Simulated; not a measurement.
## C (Fd-3m, 2 atoms in the cell) under uniaxial strain along [110]

Aim: how do the optical modes of C (Fd-3m, 2 atoms in the cell) shift and split under this strain?

Calculated with an electronic-structure code; DFT LDA, scalar-relativistic, plane waves, PAW; PAW set soft_1.

## (1) The structure

The structure is cubic, space group Fd-3m (No. 227). Conventional cell: a = 3.567 Å, b = 3.567 Å, c = 3.567 Å, α = 90.00°, β = 90.00°, γ = 90.00°. C has 4 C at 1.54 Å nearest.

## (2) A rough relaxation first

The start is far from rest, so a relaxation with loose tolerances brings it close first.

input.yaml

```yaml
crystal:
  lattice:
    - [0.0, 1.78337, 1.78337]
    - [1.78337, 0.0, 1.78337]
    - [1.78337, 1.78337, 0.0]
  atoms:
    - { symbol: C, position: [0.5, 0.5, 0.5] }
    - { symbol: C, position: [0.75, 0.75, 0.75] }
kpoints:
  mp_grid: { grid: [10, 10, 10] }
hamiltonian:
  xc: lda
  pseudopotentials: { kind: paw, paw: { folder: soft_1 }, xc_functional: pbe }
scf:
  occupations: { method: gaussian, width: 0.1 }
output:
  forces: true
  stress: true
  eigenvalues: true
relax:
  adjacent_minimum: "off"
  f_tol: 0.05
  max_steps: 80
  cell: { stress_tol: 0.5 }
```

Launch:

```sh
$ dft run input.yaml --threads 4 --pin off --max-ram 10240MiB --backend cpu --events-out ev --progress --plain --runs-dir out
```

Numbers of over 12 decimals in the logs are rounded to 6 here.

The program printed:

```text
The last accepted step is kept in <dir> (removed where the run ends without a failure and the disk answers)
Engine: dft, x86_64-unknown-linux-gnu
Pseudopotentials: kind: paw
Pseudopotential: C, paw, valence charge 4, recommended cutoff 420 eV (normal), soft_1/C.paw
Functional definition: SPW92
  exchange = slater_x
  correlation = pw_c
Crystal: 2 atoms, lattice volume = 11.344 Å³
[...]
--- Relaxed structure (3 steps of the walk, 3 accepted, 1 SCFs on fresh bases) ---
  F+E_penalty+E_count = -485.99037661 eV   max|allowed force component| = 1.850e-16 eV/Å   (the final SCF, on the basis selected at the relaxed cell)
  cell:  # Å, volume = 11.0108 Å³
    - [0, 1.765749, 1.765749]
    - [1.765749, 0, 1.765749]
    - [1.765749, 1.765749, 0]
  atoms:
    - { symbol: C, position: [0.5, 0.5, 0.5] }
    - { symbol: C, position: [0.750000, 0.750000, 0.750000] }
[key lines of the parts left out:]
SCF converged after 7 iterations
Free energy (F): -485.990377 eV
Fermi energy:    15.743074 eV
P = ⅓ Tr σ = -0.0150 GPa (-0.150 kbar)
```

Elapsed: 6.4 s, on 4 threads of Intel Xeon at 2.50GHz (Skylake/Cascade Lake), shared host; peak memory 0.27 GiB.

The steps of the relaxation:

```csv
step,energy less that of the first step (eV),largest force component (eV/Å),pressure (GPa),volume (Å³)
1,0.0000,0.0000,-13.21,11.34
2,-0.0128,0.0000,-5.19,11.14
3,-0.0155,0.0000,0.20,11.01
4*,-0.0141,0.0000,-0.01,11.01
```

Relaxation steps marked * repeat the geometry before them on a plane-wave basis chosen anew for their cell, so energy and pressure can jump there.

The run keeps the 48 symmetry operations that it works with, so distortions that break them were not tested.

| conventional cell, symmetrised | before | after | change |
| --- | --- | --- | --- |
| a (Å) | 3.567 | 3.531 | -1.0 % |
| b (Å) | 3.567 | 3.531 | -1.0 % |
| c (Å) | 3.567 | 3.531 | -1.0 % |
| volume (Å³/atom) | 5.67 | 5.51 | -2.9 % |

The relaxed structure:

```xyz
2
Lattice="0.0000 1.7657 1.7657 1.7657 0.0000 1.7657 1.7657 1.7657 0.0000" Properties=species:S:1:pos:R:3 pbc="T T T"
C     1.7657    1.7657    1.7657
C     2.6486    2.6486    2.6486
```

This step gave:

```
pressure          : -0.01498 GPa
gap on the k-mesh : 4.211 eV
volume per atom   : 5.505 Å³
```

In this step the volume went from 5.67 to 5.51 Å³/atom.

## (3) Bringing the structure to rest

The cell and atoms are relaxed, since residual forces and stress would shift the frequencies.

input.yaml

```yaml
crystal:
  lattice:
    - [0.0, 1.7657494264, 1.7657494264]
    - [1.7657494264, 0.0, 1.7657494264]
    - [1.7657494264, 1.7657494264, 0.0]
  atoms:
    - { symbol: C, position: [0.5, 0.5, 0.5] }
    - { symbol: C, position: [0.75, 0.75, 0.75] }
kpoints:
  mp_grid: { grid: [12, 12, 12] }
hamiltonian:
  xc: lda
  pseudopotentials: { kind: paw, paw: { folder: soft_1 }, xc_functional: pbe }
scf:
  occupations: { method: gaussian, width: 0.02 }
output:
  forces: true
  stress: true
  eigenvalues: true
  write_density: true
  write_potential: true
  elf: true
  volumetric_format: npy
relax:
  adjacent_minimum: "off"
  f_tol: 0.005
  max_steps: 80
  cell: { stress_tol: 0.05 }
```

The program printed:

```text
[...]
Crystal: 2 atoms, lattice volume = 11.011 Å³
Basis set: ecut = 420 eV, 181 PW (Γ)
Bands: 8, of which v1, the nominal top of the filled ones, is band 4 counted from 1 (3 counted from 0)
Symmetry: 48 space group operations
[...]
k-points: 72 of 1728
[...]
SCF iter   1: F=—  HF=-486.719976 eV  |F-HF|=—  |Δ(HF+E_count)|=         —  Δρ=1.47e-1  dr2=1.68e0  ethr=3.10e-3  ⟨swp⟩=4.8  Hψ=3712  notcnv=0
[...]
SCF iter   6: F=-485.990475 eV  HF=-485.990475 eV  |F-HF|=1.14e-12  |Δ(HF+E_count)|=   5.41e-9  Δρ=2.46e-7  dr2=1.63e-12  ethr=1.28e-10  ⟨swp⟩=4.9  Hψ=2581  notcnv=0
SCF 1 converged in 6 iterations: F = -485.990475 eV  dr2 = 1.63e-12
[...]
relax step   1: F+E_penalty+E_count = -485.99047453 eV  Δ(F+E_penalty+E_count) = +0.000e0 eV  max|allowed force component| = 1.850e-17 eV/Å  Δτ_max = 0.0000 Å  P = -0.021 GPa  Ω = 11.011 Å³  (6 SCF iters, accepted)
[...]
SCF iter   1: F=—  HF=-485.990475 eV  |F-HF|=—  |Δ(HF+E_count)|=         —  Δρ=2.56e-7  dr2=2.16e-12  ethr=1.77e-8  ⟨swp⟩=3.3  Hψ=5414  notcnv=0
eigensolver tolerance schedule: the retry pair's looser diagonalisation over-reported the residual by 655439.18 of it (diagonalisation noise at an unbounded share of the residual, at the tolerance the schedule requests for it); recorded, not acted on — ethr = c·dr2/N_el stays at c = 1.0e-1
[...]
SCF iter   6: F=-485.990475 eV  HF=-485.990475 eV  |F-HF|=5.68e-14  |Δ(HF+E_count)|=  1.14e-13  Δρ=2.11e-10  dr2=3.35e-18  ethr=1.00e-12  ⟨swp⟩=1.6  Hψ=1561  notcnv=0
SCF 2 converged in 6 iterations: F = -485.990475 eV  dr2 = 3.35e-18
relax step   2: F+E_penalty+E_count = -485.99047453 eV  Δ(F+E_penalty+E_count) = -5.684e-14 eV  max|allowed force component| = 5.782e-18 eV/Å  Δτ_max = 0.0000 Å  P = -0.021 GPa  Ω = 11.011 Å³  stress off target by 2.14e-2 GPa  SCF on the basis re-selected at this cell (its energy is not comparable with the rows above)  (6 SCF iters)
basis re-selected at this cell: Δ(F+E_penalty+E_count) = -5.684e-14 eV, ΔP = +0.000 GPa vs the last step (what re-selecting the basis moved, of the pressure what is left beyond the Pulay correction that the steps carried, after the strain that the cell walked since its last selection, with what the two solves' SCF thresholds leave and, on support functions, any second-order correction that the steps lacked; it is no  [...]
SCF converged after 6 iterations
Free energy (F): -485.990475 eV
[...]
Internal energy: -485.990475 eV  (E = F + TS)
E sigma→0 (E₀):  -485.990475 eV
Fermi energy:    15.738944 eV
[...]
--- Stress (GPa, compression-positive) ---
       -0.021434       0.000000      -0.000000
        0.000000      -0.021434       0.000000
        0.000000      -0.000000      -0.021434
  P = ⅓ Tr σ = -0.0214 GPa (-0.214 kbar)
--- Band table (eV; the first three rows and the last of 72) ---
[...]
--- Relaxed structure (1 steps of the walk, 1 accepted, 1 SCFs on fresh bases) ---
[...]
cell:  # Å, volume = 11.0108 Å³
    - [0.0, 1.7657494264, 1.7657494264]
    - [1.7657494264, 0.0, 1.7657494264]
    - [1.7657494264, 1.7657494264, 0.0]
  atoms:
    - { symbol: C, position: [0.500000, 0.500000, 0.500000] }
    - { symbol: C, position: [0.750000, 0.750000, 0.750000] }
```

Wall time 5.5 s (4 threads); peak memory 0.28 GiB.

Little changed from the start: no atom moved by 0.005 Å and no cell edge by 0.1 %.

This step gave:

```
pressure          : -0.02143 GPa
gap on the k-mesh : 4.202 eV
```

ELF in the ac plane of a cell with a along [110], b along [-110] and c along [001] of the cube at fractional y = 0.000, with atoms of C within 0.2 Å of it. It is the smooth field of the valence electrons, not physical close to the nuclei.

Values, 9 rows by 14 columns, each cell a mean:
```
0.28 0.48 0.44 0.24 0.33 0.48 0.34 0.28 0.48 0.44 0.24 0.33 0.48 0.34
0.57 0.44 0.18 0.05 0.11 0.32 0.52 0.57 0.44 0.18 0.05 0.11 0.32 0.52
0.27 0.16 0.06 0.04 0.05 0.11 0.24 0.27 0.16 0.06 0.04 0.05 0.11 0.24
0.05 0.05 0.10 0.16 0.14 0.08 0.06 0.05 0.05 0.10 0.16 0.14 0.08 0.06
0.03 0.13 0.36 0.51 0.45 0.23 0.07 0.03 0.13 0.36 0.51 0.45 0.23 0.07
0.15 0.35 0.49 0.44 0.45 0.43 0.22 0.15 0.35 0.49 0.44 0.45 0.43 0.22
0.50 0.68 0.52 0.12 0.29 0.67 0.59 0.50 0.68 0.52 0.12 0.29 0.67 0.59
0.60 0.85 0.80 0.47 0.66 0.90 0.74 0.60 0.85 0.80 0.47 0.66 0.90 0.74
0.18 0.64 0.78 0.62 0.71 0.79 0.36 0.18 0.64 0.78 0.62 0.71 0.79 0.36
```
Columns run along a (5.0 Å), rows up along c (3.5 Å), edges of the conventional cell, whose origin can differ from the input's. Atoms in or near the plane, at fractional coordinates: C at (0.00, 0.00), C at (0.50, 0.00), C at (0.25, 0.25), C at (0.75, 0.25).

Electrostatic potential energy in the ac plane of a cell with a along [110], b along [-110] and c along [001] of the cube at fractional y = 0.000, with atoms of C within 0.2 Å of it. With pseudopotentials it is smooth inside the atoms' cores, unlike the true potential.

Ten even steps from '0' (-49 eV) to '9' (15 eV), each cell a mean:
```
14899721489972
78999977899997
99999999999999
99999999999999
99988999998899
99624899962489
98301699830169
46523654652365
03888610388861
```
Columns run along a (5.0 Å; values clipped at the 3rd and 97th percentile), rows up along c (3.5 Å), edges of the conventional cell, whose origin can differ from the input's. Atoms in or near the plane, at fractional coordinates: C at (0.00, 0.00), C at (0.50, 0.00), C at (0.25, 0.25), C at (0.75, 0.25).

Valence density in the ac plane of a cell with a along [110], b along [-110] and c along [001] of the cube at fractional y = 0.000, with atoms of C within 0.2 Å of it. It is the smooth field of the valence electrons, not physical close to the nuclei.

Values in e/Å³, 9 rows by 14 columns, each cell a mean:
```
1.6 1.2 0.5 0.3 0.4 0.8 1.5 1.6 1.2 0.5 0.3 0.4 0.8 1.5
1.0 0.6 0.3 0.1 0.2 0.4 0.8 1.0 0.6 0.3 0.1 0.2 0.4 0.8
0.3 0.3 0.2 0.1 0.1 0.2 0.3 0.3 0.3 0.2 0.1 0.1 0.2 0.3
0.1 0.2 0.2 0.2 0.2 0.2 0.1 0.1 0.2 0.2 0.2 0.2 0.2 0.1
0.1 0.2 0.5 0.7 0.6 0.3 0.1 0.1 0.2 0.5 0.7 0.6 0.3 0.1
0.2 0.4 1.0 1.5 1.3 0.7 0.3 0.2 0.4 1.0 1.5 1.3 0.7 0.3
0.6 0.9 1.5 1.6 1.7 1.2 0.7 0.6 0.9 1.5 1.6 1.7 1.2 0.7
1.4 1.6 1.7 1.6 1.7 1.6 1.5 1.4 1.6 1.7 1.6 1.7 1.6 1.5
1.7 1.7 1.1 0.9 0.9 1.4 1.8 1.7 1.7 1.1 0.9 0.9 1.4 1.8
```
Columns run along a (5.0 Å), rows up along c (3.5 Å), edges of the conventional cell, whose origin can differ from the input's. Atoms in or near the plane, at fractional coordinates: C at (0.00, 0.00), C at (0.50, 0.00), C at (0.25, 0.25), C at (0.75, 0.25).

In this step the volume went from 5.51 to 5.51 Å³/atom.

## (4) Tight relaxation

Phonons need small forces and stress, so the relaxation is finished with tight tolerances on 12×12×12 k points.

input.yaml, the sections that differ from step 3:

```yaml
scf:
  occupations: { method: fixed }
output:
  forces: true
  stress: true
  eigenvalues: true
relax:
  adjacent_minimum: "off"
  f_tol: 0.001
  max_steps: 60
  cell: { stress_tol: 0.01 }
# crystal, kpoints, hamiltonian: as in step 3
```

The program printed:

```text
[...]
Crystal: 2 atoms, lattice volume = 11.011 Å³
Basis set: ecut = 420 eV, 181 PW (Γ)
Bands: 8, of which v1, the nominal top of the filled ones, is band 4 counted from 1 (3 counted from 0)
Symmetry: 48 space group operations
[...]
k-points: 72 of 1728
[...]
P = ⅓ Tr σ = -0.0086 GPa (-0.086 kbar)
--- Band table (eV; the first three rows and the last of 72) ---
[...]
--- Relaxed structure (2 steps of the walk, 2 accepted, 1 SCFs on fresh bases) ---
[...]
cell:  # Å, volume = 11.0105 Å³
    - [0, 1.765733, 1.765733]
    - [1.765733, 0, 1.765733]
    - [1.765733, 1.765733, 0]
  atoms:
    - { symbol: C, position: [0.500000, 0.500000, 0.500000] }
    - { symbol: C, position: [0.750000, 0.750000, 0.750000] }
[key lines of the parts left out:]
SCF converged after 4 iterations
Free energy (F): -485.990476 eV
Fermi energy:    13.638634 eV
```

Run time: 5.7 s. Hardware: 4 threads; peak memory 0.28 GiB; 5.3 s of CPU time.

Little changed from the start: no atom moved by 0.005 Å and no cell edge by 0.1 %.

This step gave:

```
pressure : -0.008565 GPa
```

The forces vanish by symmetry and the pressure is -0.009 GPa, within the tolerances set. The cell now holds 5.51 Å³/atom.

## (5) Modes at rest

The modes at rest are the reference of the series, and the response to a field gives the dielectric tensor and the Born charges.

input.yaml, the sections that differ from step 4:

```yaml
crystal:
  lattice:
    - [0.0, 1.7657332855, 1.7657332855]
    - [1.7657332855, 0.0, 1.7657332855]
    - [1.7657332855, 1.7657332855, 0.0]
  atoms:
    - { symbol: C, position: [0.5, 0.5, 0.5] }
    - { symbol: C, position: [0.75, 0.75, 0.75] }
output:
  eigenvalues: true
phonons:
  method: dfpt
  dielectric: true
  rigid_motions: translations
# kpoints, hamiltonian, scf: as in step 4
# relax: removed
```

The program printed:

```text
[...]
Crystal: 2 atoms, lattice volume = 11.010 Å³
Basis set: ecut = 420 eV, 181 PW (Γ), exchange–correlation on 40×40×40 points (8 copies of the dense FFT grid, shifted against one another)
Bands: 8, of which v1, the nominal top of the filled ones, is band 4 counted from 1 (3 counted from 0)
Symmetry: 48 space group operations
k-points: 280 of 1728 (irreducible under 4 space group operations, time reversal used)
[...]
SCF iter   1: F=—  HF=-486.720076 eV  |F-HF|=—  |Δ(HF+E_count)|=         —  Δρ=1.47e-1  dr2=1.69e0  ethr=3.10e-3  ⟨swp⟩=3.9  Hψ=12868  notcnv=0  defer=483
[...]
SCF iter   7: F=-485.990477 eV  HF=-485.990477 eV  |F-HF|=3.35e-11  |Δ(HF+E_count)|=  3.20e-10  Δρ=1.67e-6  dr2=8.37e-11  ethr=1.25e-12  ⟨swp⟩=7.0  Hψ=11725  notcnv=0
SCF 1 converged in 7 iterations: F = -485.990477 eV  dr2 = 8.37e-11
[...]
NSCF: frozen V_eff on 1 k-points
DFPT response loops at Γ: preconditioner auto → none (the input reference at scf.mixing.eps_inf says where Resta's filter doesn't serve); β = 0.50; Broyden in place of MSR1
── the response to a field inside a basis, on 12×12×12 k-points: an SCF that follows is theirs, and a resumed run solves both again ──
Bands: 5, of which v1, the nominal top of the filled ones, is band 4 counted from 1 (3 counted from 0)
k-points: 182 of 1728 (irreducible under 12 space group operations)
[...]
Eigensolver: Dense (182 Hₖ)
SCF iter   1: F=—  HF=-485.993576 eV  |F-HF|=—  |Δ(HF+E_count)|=         —  Δρ=5.69e-4  dr2=4.36e-6  ethr=1.00e-1
[...]
SCF iter   3: F=-485.993579 eV  HF=-485.993579 eV  |F-HF|=1.32e-9  |Δ(HF+E_count)|=   7.79e-7  Δρ=1.03e-5  dr2=1.57e-9  ethr=1.27e-8
SCF 1 converged in 3 iterations: F = -485.993579 eV  dr2 = 1.57e-9
[...]
SCF converged after 7 iterations
Free energy (F): -485.990477 eV
[...]
Internal energy: -485.990477 eV  (E = F + TS)
E sigma→0 (E₀):  -485.990477 eV
Fermi energy:    13.638635 eV
[...]
--- Band table (eV; the first three rows and the last of 280) ---
[...]
--- Phonons (Γ-DFPT): 1 representative perturbation + reference, on 280 of 1728 k-points (Σ response iterations 3) ---
  k mesh reduced under 4 symmetry operations, with k and −k counted as one. Each operation leaves every solved perturbation unchanged. A smaller set is not considered because the run solves the response to a homogeneous field
  ASR residual: 5.994e-4 → 0.000e0 eV/Å²; symmetrization residual: 1.209e-13 eV/Å²
  ASR residual per site (eV/Å²): 5.99e-4 5.99e-4
  Γ frequencies (cm⁻¹): 0.00 0.00 0.00 1322.60 1322.60 1322.60
  ε∞ (high-frequency dielectric tensor):
        5.763965    -0.000000     0.000000
       -0.000000     5.763965     0.000000
        0.000000     0.000000     5.763965
  ε⁰ (static dielectric tensor: ions relaxed, cell fixed):
        5.763965    -0.000000     0.000000
       -0.000000     5.763965     0.000000
        0.000000     0.000000     5.763965
  ε⁰ − ε∞ (ionic part):
        0.000000    -0.000000     0.000000
       -0.000000     0.000000    -0.000000
        0.000000    -0.000000     0.000000
  softest optical mode at Γ: 1322.60 cm⁻¹; the repairs (sum rule, projections) moved no ω² at Γ by more than (3.68 cm⁻¹)²
  Born effective charges Z* (e; rows j = field, columns β = displacement):
    site 0:
         0.00000    0.00000   -0.00000
         0.00000   -0.00000    0.00000
        -0.00000    0.00000   -0.00000
    site 1:
        -0.00000   -0.00000    0.00000
        -0.00000    0.00000   -0.00000
         0.00000   -0.00000    0.00000
  Z* charge neutrality: 3.657e-4 e pre-enforcement
  solved inside a basis spanned on kpoints, on 12×12×12 k-points, its susceptibility summed on 18×18×18: ε∞ is read to err by 1.5e-2, Z* by 4.3e-3 e (field_mesh: kpoints solves on kpoints)
  optical modes at Γ without the LO–TO term, one row a degenerate level:
      ω (cm⁻¹)  modes    IR ((D/Å)²/amu)
       1322.60      3             0.0000
  optical modes at Γ + LO–TO along q̂ = [1.0000, 0.0000, 0.0000]:
      ω (cm⁻¹)  modes    IR ((D/Å)²/amu)
       1322.60      3             0.0000
  optical modes at Γ + LO–TO along q̂ = [0.0000, 1.0000, 0.0000]:
      ω (cm⁻¹)  modes    IR ((D/Å)²/amu)
       1322.60      3             0.0000
  optical modes at Γ + LO–TO along q̂ = [0.0000, 0.0000, 1.0000]:
      ω (cm⁻¹)  modes    IR ((D/Å)²/amu)
       1322.60      3             0.0000
```

The job ended after 31 s (4 threads; peak memory 0.44 GiB).

In the SCF lines HF is the Harris–Foulkes energy and dr2 the Hartree energy of the density residual, in eV; the loop may stop once dr2 is under the threshold and the program's other checks hold. Hψ counts applications of the Hamiltonian.

This step gave:

| Quantity | Value |
| --- | --- |
| sum-rule residual before enforcement | 5.99e-4 eV/Å² |
| miss of the charge sum rule | 3.66e-4 e |
| estimated error of the dielectric tensor | 0.01503 |
| estimated error of the Born charges | 0.004274 e |
| point group | m-3m |
| highest optical mode at the zone centre (no LO-TO term) | 1323 cm⁻¹ |
| lowest optical zone-centre mode | 1323 cm⁻¹ |
| mean high-frequency dielectric constant | 5.764 |
| largest Born charge (third of the trace) | 0 e |
| mean static dielectric constant | 5.764 |
| top of the zone-centre spectrum with the field | 1323 cm⁻¹ |

Patterns of degenerate modes are one choice out of their space. Modes at Γ:

```csv
mode,frequency (cm⁻¹),symmetry
1,0.0,acoustic
2,0.0,acoustic
3,0.0,acoustic
4,1322.6,T2g
5,1322.6,T2g
6,1322.6,T2g
```

Displacements in mode 4 (1322.6 cm⁻¹), the largest set to 1:
```
C1   0.00  0.05 -1.00
C2   0.00 -0.05  1.00
```

Optical modes at the zone centre, without and with the macroscopic field of the longitudinal modes; each column is sorted by frequency, so a row need not hold one and the same mode. Modes with and without the field, by row:

| rank among optical modes | no field (cm⁻¹) | q along (1, 0, 0) (cm⁻¹) |
| --- | --- | --- |
| 1 | 1323 | 1323 |
| 2 | 1323 | 1323 |
| 3 | 1323 | 1323 |

The Born charge (rows field, columns displacement) vanishes on all sites.

High-frequency dielectric tensor:

```
5.76 0.00 0.00
0.00 5.76 0.00
0.00 0.00 5.76
```

Static dielectric tensor (ions relaxed, fixed cell):

```
5.76 0.00 0.00
0.00 5.76 0.00
0.00 0.00 5.76
```

Before it was imposed, the acoustic sum rule was missed by 6.0e-4 eV/Å² and the charge sum rule by 3.7e-4 e. Small misses are needed for a sound result but don't prove that mesh and cutoff are converged. The lowest optical mode is real, 1323 cm⁻¹.

(Continued in part 2 of 2.)

[Logs are printed without paths, hosts, clocks, repeated set-up lines and the standing remarks that a program may print on its own settings, such as how far it seeks lower states.]

[Hosts, paths, dates, database ids (printed as entryN), source tags and the programs' standing remarks are cut or masked in the printed files.]
